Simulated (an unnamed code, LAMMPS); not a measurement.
**Liquid K(F,Br) at 1100 K (94 atoms): cost and accuracy of settings**

One fixed geometry of liquid K(F,Br) at 1100 K (94 atoms) is solved on a ladder of settings. A setting counts as converged where the r.m.s. difference of forces stays under 1 % of the r.m.s. force.

Method: Kohn-Sham DFT, PBE, PAW (set soft_2), plane waves, in the unnamed code.

### 1. Starting point

The cell holds 94 atoms: 47 K, 18 F and 29 Br. Its edges and angles: a = 15.488 Å, b = 15.488 Å, c = 15.488 Å, α = 90.0°, β = 90.0°, γ = 90.0°. 94 atoms (47 K, 18 F, 29 Br) placed at random at 2.01 g/cm³, melted at 1800 K for 10 ps at fixed volume with the Lennard-Jones and Coulomb ion parameters for SPC/E (Joung and Cheatham, J. Phys. Chem. B 112, 9020 (2008)), full charges. Snapshot at the end of a hold of 20 ps at 1100 K and fixed volume.

Limits known from the start: The network of bonds at the start is that of the classical potential that made the cell, and needn't be the one that DFT or experiment would give. The ion parameters were fitted for water, not for melts, so the starting structure of this cell may lie well off the real melt's. Sampling is at Γ alone, for a cell whose shortest periodic width is 15 Å.

### 2. Making the structure

A classical potential makes the cell.

This step: classical MD, Lennard-Jones and Coulomb ion parameters for SPC/E (Joung and Cheatham, J. Phys. Chem. B 112, 9020 (2008)), full charges (LAMMPS 22 Jul 2025 - Update 4).

Contents of in.lmp:

```
# melt-quench of K47F18Br29
units metal
atom_style charge
boundary p p p
region box block 0 15.4877 0 15.4877 0 15.4877
create_box 3 box
mass 1 39.0983   # K
mass 2 18.9984   # F
mass 3 79.9040   # Br
create_atoms 1 random 47 495313 NULL overlap 2.2 maxtry 2000
create_atoms 2 random 18 495320 NULL overlap 2.2 maxtry 2000
create_atoms 3 random 29 495327 NULL overlap 2.2 maxtry 2000
pair_style lj/cut/coul/long 9.0
pair_modify mix arithmetic tail yes
pair_coeff 1 1 0.018634 2.8384   # K
pair_coeff 2 2 0.000321 4.0215   # F
pair_coeff 3 3 0.001169 4.9017   # Br
set type 1 charge 1
set type 2 charge -1
set type 3 charge -1
kspace_style pppm 1.0e-4
neigh_modify delay 0 every 1 check yes
thermo_style custom step time temp pe press density
thermo_modify norm yes
timestep 0.002
thermo 100
min_style cg
minimize 1e-4 1e-4 200 2000
reset_timestep 0
velocity all create 1800 495314 mom yes dist gaussian
fix lim all nve/limit 0.05
fix lan all langevin 1800 1800 0.2 495315 zero yes
thermo 500
run 1000 post no
# [... 10 lines left out ...]
compute msd all msd com yes
thermo 2500
fix md all nvt temp 1100 1100 0.2
run 10000 post no
print "== T1100: mean square displacement over the hold $(c_msd[4]:%.2f) A^2"
unfix md
uncompute msd
write_dump all custom T1100.dump id type xs ys zs modify sort id
```

Started as:

```sh
> lmp -in in.lmp -log none -nocite
```

Numbers of over 12 decimals in the logs are rounded to 6 here.

What it wrote:

```text
LAMMPS (22 Jul 2025 - Update 4)
Created orthogonal box = (0 0 0) to (15.4877 15.4877 15.4877)
Created 47 atoms
Created 18 atoms
Created 29 atoms
PPPM initialization ...
  G vector (1/distance) = 0.30396698
  grid = 10 10 10
  estimated relative force accuracy = 8.4189984e-05
   Step          Time           Temp          PotEng         Press         Density
         0   0              0              1.7833685      485888.8       2.0099838
       100   0.2            0             -3.6652954     -7468.359       2.0099838
       124   0.248          0             -3.6855917     -7959.4071      2.0099838
Minimization stats:
  Stopping criterion = energy tolerance
  Energy initial, next-to-last, final =
      1.78336852287606  -3.68522808221597  -3.68559166257245
  Force two-norm initial, final = 623.72166 0.43393182
  Iterations, force evaluations = 124 159
   Step          Time           Temp          PotEng         Press         Density
         0   0              1800          -3.6855917     -1738.1463      2.0099838
       500   1              1454.4212     -3.4441341      7917.6938      2.0099838
      1000   2              1692.9138     -3.4080935      11439.186      2.0099838
   Step          Time           Temp          PotEng         Press         Density
      1000   2              1692.9138     -3.4080935      11439.186      2.0099838
      1666   3.332          1848.7118     -3.465547       11828.229      2.0099838
      2499   4.998          1819.4021     -3.4221024      15129.815      2.0099838
      3332   6.664          1522.1288     -3.4712822      7553.8534      2.0099838
      4165   8.33           2013.7708     -3.4465865      7754.1526      2.0099838
      4998   9.996          1777.7763     -3.4335203      14306.064      2.0099838
[... 2 lines left out ...]
   Step          Time           Temp          PotEng         Press         Density
[... 5 lines left out ...]
   Step          Time           Temp          PotEng         Press         Density
[... 2 lines left out ...]
     12500   25             1144.4562     -3.5314957      6373.5076      2.0099838
     15000   30             999.04525     -3.5517794      2707.4729      2.0099838
     17500   35             1001.6531     -3.5390317      6000.7824      2.0099838
     18500   37             1079.2124     -3.5361072      3335.9765      2.0099838
== T1100: mean square displacement over the hold 34.90 A^2
```

### 3. Plane-wave single point

The first run fixes the reference, at a cutoff of 420 eV.

Contents of input.yaml:

```yaml
crystal:
  lattice:
    - [15.4877, 0.0, 0.0]
    - [0.0, 15.4877, 0.0]
    - [0.0, 0.0, 15.4877]
  atoms:
    - { symbol: K, position: [0.16796, 0.395, 0.11346] }
    - { symbol: K, position: [0.84986, 0.47413, 0.9458] }
    - { symbol: K, position: [0.18844, 0.29695, 0.5479] }
    - { symbol: K, position: [0.63636, 0.78968, 0.57637] }
    - { symbol: K, position: [0.36372, 0.77707, 0.33874] }
    - { symbol: K, position: [0.0664, 0.91323, 0.4944] }
    - { symbol: K, position: [0.26293, 0.12245, 0.94877] }
    - { symbol: K, position: [0.60696, 0.27349, 0.63796] }
    - { symbol: K, position: [0.57812, 0.53345, 0.76578] }
    - { symbol: K, position: [0.12206, 0.07317, 0.27846] }
    - { symbol: K, position: [0.32003, 0.67374, 0.06075] }
    - { symbol: K, position: [0.36903, 0.03119, 0.21045] }
    - { symbol: K, position: [0.41531, 0.39118, 0.99015] }
    - { symbol: K, position: [0.97522, 0.7722, 0.80329] }
    - { symbol: K, position: [0.29464, 0.02701, 0.47621] }
    - { symbol: K, position: [0.74723, 0.26735, 0.11418] }
    - { symbol: K, position: [0.90213, 0.40785, 0.28013] }
    - { symbol: K, position: [0.54639, 0.02699, 0.39619] }
    - { symbol: K, position: [0.91776, 0.74533, 0.11231] }
    - { symbol: K, position: [0.22981, 0.3175, 0.81984] }
    - { symbol: K, position: [0.25262, 0.5579, 0.85001] }
    - { symbol: K, position: [0.0293, 0.22025, 0.40348] }
    - { symbol: K, position: [0.89096, 0.10493, 0.52883] }
    - { symbol: K, position: [0.41487, 0.23193, 0.48329] }
    - { symbol: K, position: [0.6023, 0.58533, 0.31829] }
    - { symbol: K, position: [0.4016, 0.4977, 0.54226] }
    - { symbol: K, position: [0.83445, 0.00728, 0.86685] }
    - { symbol: K, position: [0.81524, 0.71827, 0.36849] }
    - { symbol: K, position: [0.28265, 0.54722, 0.31706] }
    - { symbol: K, position: [0.3112, 0.24657, 0.25542] }
    - { symbol: K, position: [0.906, 0.27623, 0.71663] }
    - { symbol: K, position: [0.17251, 0.63056, 0.6253] }
    - { symbol: K, position: [0.39687, 0.71562, 0.59277] }
    - { symbol: K, position: [0.72061, 0.89312, 0.18422] }
    - { symbol: K, position: [0.10893, 0.71596, 0.36596] }
    - { symbol: K, position: [0.11705, 0.81707, 0.15597] }
    - { symbol: K, position: [0.4848, 0.0582, 0.69014] }
    - { symbol: K, position: [0.69747, 0.43068, 0.46566] }
    - { symbol: K, position: [0.29415, 0.93932, 0.72106] }
    - { symbol: K, position: [0.00999, 0.13884, 0.9924] }
    - { symbol: K, position: [0.51133, 0.82784, 0.92152] }
    - { symbol: K, position: [0.61687, 0.5642, 0.07181] }
    - { symbol: K, position: [0.82665, 0.5974, 0.56483] }
    - { symbol: K, position: [0.55093, 0.261, 0.30231] }
    - { symbol: K, position: [0.09544, 0.09662, 0.7013] }
    - { symbol: K, position: [0.54344, 0.04243, 0.04893] }
    - { symbol: K, position: [0.86864, 0.01293, 0.3137] }
    - { symbol: F, position: [0.47244, 0.61948, 0.4285] }
    - { symbol: F, position: [0.32227, 0.3752, 0.48205] }
    - { symbol: F, position: [0.246, 0.17104, 0.40528] }
    - { symbol: F, position: [0.34708, 0.5666, 0.67637] }
    - { symbol: F, position: [0.20431, 0.00267, 0.60223] }
    - { symbol: F, position: [0.03693, 0.2084, 0.59469] }
    - { symbol: F, position: [0.42109, 0.13389, 0.32512] }
    - { symbol: F, position: [0.00767, 0.06511, 0.42182] }
    - { symbol: F, position: [0.67318, 0.63376, 0.4902] }
    - { symbol: F, position: [0.14538, 0.16844, 0.86459] }
    - { symbol: F, position: [0.2589, 0.6926, 0.20727] }
    - { symbol: F, position: [0.54286, 0.35995, 0.43649] }
    - { symbol: F, position: [0.81708, 0.54129, 0.38624] }
    - { symbol: F, position: [0.22654, 0.1255, 0.13593] }
    - { symbol: F, position: [0.25212, 0.42486, 0.97085] }
    - { symbol: F, position: [0.52602, 0.13369, 0.55791] }
    - { symbol: F, position: [0.24613, 0.6555, 0.44137] }
    - { symbol: F, position: [0.98803, 0.76323, 0.25475] }
    - { symbol: Br, position: [0.48227, 0.86942, 0.13421] }
    - { symbol: Br, position: [0.70699, 0.8969, 0.39556] }
    - { symbol: Br, position: [0.64997, 0.41691, 0.20794] }
    - { symbol: Br, position: [0.20236, 0.75542, 0.76395] }
    - { symbol: Br, position: [0.09718, 0.45576, 0.72122] }
    - { symbol: Br, position: [0.37016, 0.43362, 0.17251] }
    - { symbol: Br, position: [0.21868, 0.89504, 0.32408] }
    - { symbol: Br, position: [0.42192, 0.19737, 0.05073] }
    - { symbol: Br, position: [0.14258, 0.36591, 0.3309] }
    - { symbol: Br, position: [0.75165, 0.12869, 0.71869] }
    - { symbol: Br, position: [0.96407, 0.95585, 0.68612] }
    - { symbol: Br, position: [0.79636, 0.26909, 0.39501] }
    - { symbol: Br, position: [0.68075, 0.90493, 0.98152] }
    [... 10 atom lines left out ...]
    - { symbol: Br, position: [0.67789, 0.08267, 0.23871] }
    - { symbol: Br, position: [0.41242, 0.99425, 0.87628] }
    - { symbol: Br, position: [0.63956, 0.41908, 0.9376] }
    - { symbol: Br, position: [0.94917, 0.92608, 0.0207] }
    - { symbol: Br, position: [0.95018, 0.1412, 0.19002] }
    - { symbol: Br, position: [0.11996, 0.65086, 0.02244] }
kpoints:
  mp_grid: { grid: [1, 1, 1] }
hamiltonian:
  xc: pbe
scf:
  occupations: { method: fixed }
output:
  forces: true
  stress: true
  populations: intrinsic
  dos:
    method: { smearing: { sigma: 0.08 } }
    de: 0.1
    projected: { site_lists: { Br: [Br], F: [F], K: [K] } }
  eigenvalues: true
  write_density: true
  write_potential: true
  volumetric_format: npy
```

Started as:

```sh
> dft run input.yaml --threads 8 --pin off --max-ram 15872MiB --backend cpu --events-out ev --progress --plain --runs-dir out
```

What it wrote:

```text
Engine: dft, aarch64-unknown-linux-gnu
Pseudopotentials: kind: paw
Pseudopotential: K, paw, valence charge 9, recommended cutoff 420 eV (normal), K.paw
Pseudopotential: F, paw, valence charge 7, recommended cutoff 420 eV (normal), F.paw
Pseudopotential: Br, paw, valence charge 7, recommended cutoff 420 eV (normal), Br.paw
[... 5 lines on functional and potentials left out ...]
Crystal: 94 atoms, lattice volume = 3715.017 Å³
Basis set: ecut = 420 eV, 72599 PW (Γ), exchange–correlation on 216×216×216 points (8 copies of the dense FFT grid, shifted against one another)
Bands: 470, of which v1, the nominal top of the filled ones, is band 376 counted from 1 (375 counted from 0)
Symmetry: 1 space group operations
Space group: P1 (ITA 1), of the structure as read, at distance tolerance 1.5e-4 Å
k-points: 1
[... 7 lines on functional and potentials left out ...]
Initial density: superposition of atomic densities (neutral atoms: chi_scale 0, normalization atom), corrected by the library's trained network
Initial wavefunctions: pseudopotential atomic-orbital guess
Functional: x = pbe(κ = 0.804, μ = 0.219515), c = pbe(β = 0.066725)
SCF iter   1: F=—  HF=-167668.870312 eV  |F-HF|=—  |Δ(HF+E_count)|=         —  Δρ=1.01e-3  dr2=1.44e-1  ethr=1.77e-3  ⟨swp⟩=5.0  Hψ=1480  notcnv=0  defer=92
preconditioner: auto → Resta (q_TF=auto, 2.091 Å⁻¹)  ε∞=2.3  [insulator: Δε(μ)=2.767 eV  Ē_g=13.208 eV  n_scr=586 (ndim 8)  ℏωp=15.2 eV  f_vac=0.263  ε∞_Penn≈2.3]
SCF iter   2: F=—  HF=-167668.842830 eV  |F-HF|=—  |Δ(HF+E_count)|=   2.75e-2  Δρ=5.53e-4  dr2=3.14e-2  ethr=1.91e-5  ⟨swp⟩=3.0  Hψ=859  notcnv=0  defer=92
SCF iter   3: F=—  HF=-167668.837005 eV  |F-HF|=—  |Δ(HF+E_count)|=   5.83e-3  Δρ=4.79e-4  dr2=1.06e-2  ethr=4.18e-6  ⟨swp⟩=3.0  Hψ=710  notcnv=0  defer=92
SCF iter   4: F=—  HF=-167668.834832 eV  |F-HF|=—  |Δ(HF+E_count)|=   2.17e-3  Δρ=1.98e-4  dr2=1.73e-3  ethr=1.41e-6  ⟨swp⟩=2.0  Hψ=714  notcnv=0  defer=92
SCF iter   5: F=—  HF=-167668.834603 eV  |F-HF|=—  |Δ(HF+E_count)|=   2.29e-4  Δρ=4.70e-5  dr2=1.25e-4  ethr=2.31e-7  ⟨swp⟩=2.0  Hψ=703  notcnv=0  defer=92
SCF iter   6: F=—  HF=-167668.834650 eV  |F-HF|=—  |Δ(HF+E_count)|=   4.64e-5  Δρ=3.34e-5  dr2=3.15e-5  ethr=1.66e-8  ⟨swp⟩=2.0  Hψ=713  notcnv=0  defer=92
SCF iter   7: F=—  HF=-167668.838843 eV  |F-HF|=—  |Δ(HF+E_count)|=   4.19e-3  Δρ=1.46e-5  dr2=5.91e-6  ethr=4.19e-9  ⟨swp⟩=2.0  Hψ=836  notcnv=0  defer=88
SCF iter   8: F=—  HF=-167668.838843 eV  |F-HF|=—  |Δ(HF+E_count)|=   5.38e-7  Δρ=2.96e-6  dr2=3.61e-7  ethr=7.86e-10  ⟨swp⟩=3.0  Hψ=712  notcnv=0  defer=88
SCF iter   9: F=—  HF=-167668.838844 eV  |F-HF|=—  |Δ(HF+E_count)|=   4.86e-7  Δρ=2.36e-6  dr2=1.40e-7  ethr=1.33e-11  ⟨swp⟩=25.0  Hψ=5204  notcnv=0
SCF iter  10: F=-167668.838844 eV  HF=-167668.838844 eV  |F-HF|=5.24e-9  |Δ(HF+E_count)|=   1.46e-8  Δρ=4.11e-7  dr2=5.94e-9  ethr=1.33e-11  ⟨swp⟩=8.0  Hψ=2577  notcnv=0
SCF 1 converged in 10 iterations: F = -167668.838844 eV  dr2 = 5.94e-9
  greatest PAW one-centre occupation: 0.987 electrons in one spin orbital (limit 2), on the K atom at site 41 (counted from 0), in its partial waves of l = 0
WARN: The input density's exchange-correlation potential varies sharply where the density is thin. Do not read a vacuum level from v_tot or v_xc, or from such a field of the output density. On a cell that repeats whose density bears no net charge and no dipole along the vacuum's axis use v_es (v_loc + v_h of the components); [...]
SCF converged after 10 iterations
Free energy (F): -167668.838844 eV
Harris-Foulkes:  -167668.838844 eV  (|F-HF|=5.24e-9)
Internal energy: -167668.838844 eV  (E = F + TS)
E sigma→0 (E₀):  -167668.838844 eV
Fermi energy:    0.737336 eV
--- Per-component energies (eV) ---
  E_band       = -7665.220389
  E_kinetic    = 19528.501924
  E_local      = -64035.508712  (includes V_loc(G=0)·N_el)
  E_nonlocal   = 3945.061701
  E_hartree    = 24197.657313
  E_xc         = -15490.073911
  E_vxc        = -12630.116387  (∫ρ·V_xc dr)
  E_paw        = -105497.082176  (= ΣΔE_a)
  E_vpaw       = -2868.510403  (= ΣTr[D̂ρ^β])
  E_aug_tail   = 0.036746  (compensation charges beyond the density's cutoff)
  E_ewald      = -30317.431729
  E_smearing   = -0.000000  (= −TS)
  E_closure    = -0.000000  (closes the sum)
  Σ components = -167668.838844   (vs F -167668.838844, Δ=0.00e0)
--- Forces (eV/Å), atoms counted from 1 ---
  atom   1  K      0.38894168     0.14343044    -0.21821482
  atom   2  K      0.03097035     0.17131946    -0.09311201
  atom   3  K      0.28566811     0.19912696    -0.28353453
  atom   4  K      0.26046370    -0.30773151    -0.72542481
  atom   5  K      0.33077496    -1.18683327    -0.28781645
  atom   6  K      0.12586872     0.34408029     0.44647032
  atom   7  K      0.40036707    -0.26365725     0.71261535
  atom   8  K     -0.04799919    -0.50845317    -0.25346018
  atom   9  K      0.20304781     0.05156516     0.40369541
  atom  10  K      0.40272141     0.34545795    -0.24684418
  atom  11  K     -0.19922861    -0.06926960     0.42439746
  atom  12  K     -0.33414836     0.19507800    -0.25641026
  atom  13  K      0.12106799     0.07011935    -0.10796667
  atom  14  K      0.14651574    -0.05970113     0.07873820
[...]
atom  93  Br     0.07211562     0.21141491     0.03667803
  atom  94  Br    -0.08298015     0.38564844    -0.19490073
  max |Σ_I F_I| component: 2.01e-5 eV/Å
--- Stress (GPa, compression-positive) ---
       -0.416198      -0.063982       0.099858
       -0.063982      -0.235252       0.226372
        0.099858       0.226372      -0.668323
  P = ⅓ Tr σ = -0.4399 GPa (-4.399 kbar)
--- Band table (eV) ---
  k-point 0: bands = ["-29.4337", "-29.3879", "-29.2822", "-29.1366", [... 454 levels ...], "7.1615", "7.1887", "7.2012", "7.2174", "7.2402", "7.2707", "7.2767", "7.2868", "7.3218", "7.3314", "7.3558", "7.3704"]
--- intrinsic populations: 94 sites ---
  site symbol       q [e]
     0      K      8.2078
     1      K      8.2310
     2      K      8.1793
[...]
93     Br      7.7567
  spilling = -0.000000 (of n_electrons = 752.000000)
```

Run time: 82 s. Hardware: 8 threads of Arm Neoverse N1, shared host; peak memory 4.7 GiB.

The program notes that the exchange-correlation potential is rough where the density is thin.

The run gave:

```yaml
free_energy: -167668.8388 eV
free_energy_per_atom: -1783.7111 eV/atom
scf_cycles: 10
pressure: -0.4399 GPa
r_m_s_force_component: 0.2977 eV/Å
longest_force: 1.265 eV/Å
fermi_energy: 0.7373 eV
spacing_of_highest_filled_and_lowest_empty_level: 2.627 eV
```

The r.m.s. force component of 0.30 eV/Å and the pressure of -0.44 GPa set the scale for the differences below.

### 4. R2SCAN+rVV10 (500 eV)

The model changes to r2SCAN+rVV10: the semilocal functional is swapped along with the treatment of dispersion, so the differences belong to both. Besides, the cutoff goes from 420 to 500 eV.

This step: Kohn-Sham DFT, r2SCAN+rVV10, PAW (set soft_2), plane waves (unnamed code).

input.yaml, the sections that differ from step 3:

```yaml
hamiltonian:
  xc: r2scan
  dispersion: rvv10
output:
  forces: true
  stress: true
  populations: true
  dos:
    method: { smearing: { sigma: 0.08 } }
    de: 0.1
    projected: { site_lists: { Br: [Br], F: [F], K: [K] } }
  eigenvalues: true
# crystal, kpoints, scf: as in step 3
```

What it wrote:

```text
[...]
Crystal: 94 atoms, lattice volume = 3715.017 Å³
Basis set: ecut = 500 eV, 94341 PW (Γ), exchange–correlation on 512×512×512 points (64 copies of the dense FFT grid, shifted against one another)
Bands: 470, of which v1, the nominal top of the filled ones, is band 376 counted from 1 (375 counted from 0)
Symmetry: 1 space group operations
[...]
k-points: 1
[... 4 lines on functional and potentials left out ...]
rVV10 density: all electrons in the spheres
[...]
SCF iter   1: F=—  HF=-168124.094706 eV  |F-HF|=—  |Δ(HF+E_count)|=         —  Δρ=3.61e-3  dr2=5.67e-1  dr2_τ=4.73e-1  ethr=1.77e-3  ⟨swp⟩=5.0  Hψ=1480  notcnv=0  defer=92
[...]
SCF iter   9: F=—  HF=-168125.173424 eV  |F-HF|=—  |Δ(HF+E_count)|=   1.25e-6  Δρ=3.75e-6  dr2=3.49e-7  dr2_τ=2.93e-8  ethr=1.33e-11  ⟨swp⟩=21.0  Hψ=3706  notcnv=0
SCF iter  10: F=-168125.173424 eV  HF=-168125.173424 eV  |F-HF|=2.94e-8  |Δ(HF+E_count)|=   2.20e-8  Δρ=5.94e-7  dr2=1.58e-8  dr2_τ=1.13e-9  ethr=1.33e-11  ⟨swp⟩=3.0  Hψ=1568  notcnv=0
SCF 1 converged in 10 iterations: F = -168125.173424 eV  dr2 = 1.58e-8
[...]
SCF converged after 10 iterations
Free energy (F): -168125.173424 eV
[...]
Internal energy: -168125.173424 eV  (E = F + TS)
E sigma→0 (E₀):  -168125.173424 eV
Fermi energy:    0.384562 eV
[...]
Σ components = -168125.173424   (vs F -168125.173424, Δ=0.00e0)
--- Forces (eV/Å), atoms counted from 1 ---
  atom   1  K      0.45056791     0.15919588    -0.24262126
  atom   2  K      0.01516284     0.15933097    -0.08865203
  atom   3  K      0.30601815     0.16677581    -0.34063419
  atom   4  K      0.24973601    -0.33703971    -0.78981167
[...]
atom  94  Br    -0.06654792     0.38638637    -0.17806163
  max |Σ_I F_I| component: 1.28e-4 eV/Å
--- Stress (GPa, compression-positive) ---
       -1.228356      -0.061855       0.096402
       -0.061855      -1.026778       0.241176
        0.096402       0.241176      -1.511094
  P = ⅓ Tr σ = -1.2554 GPa (-12.554 kbar)
--- Band table (eV) ---
[...]
--- Löwdin populations: 94 sites ---
  site symbol       q [e]
     0      K      8.2074
     1      K      8.2298
     2      K      8.1752
[...]
93     Br      7.7009
  spilling = 0.003995 (of n_electrons = 752.000000)
```

Run time: 6.3 min. Hardware: 8 threads; peak memory 12 GiB.

Keys that differ from the reference: hamiltonian.dispersion = "rvv10" and hamiltonian.xc = "r2scan".

Forces differ from the reference by 30 meV/Å r.m.s., 10 % of their size; the pressure by -0.82 GPa and the gap by +0.43 eV. It took 6.3 min and 10 cycles; the reference's time can't be set against it, since the two runs asked for unlike analyses.

[end of part 1 of 3]

[Logs are printed without paths, hosts, clocks, repeated set-up lines and the standing remarks that a program may print on its own settings, such as how far it seeks lower states.]

[Hosts, paths, dates, database ids (printed as entryN), source tags and the programs' standing remarks are cut or masked in the printed files.]
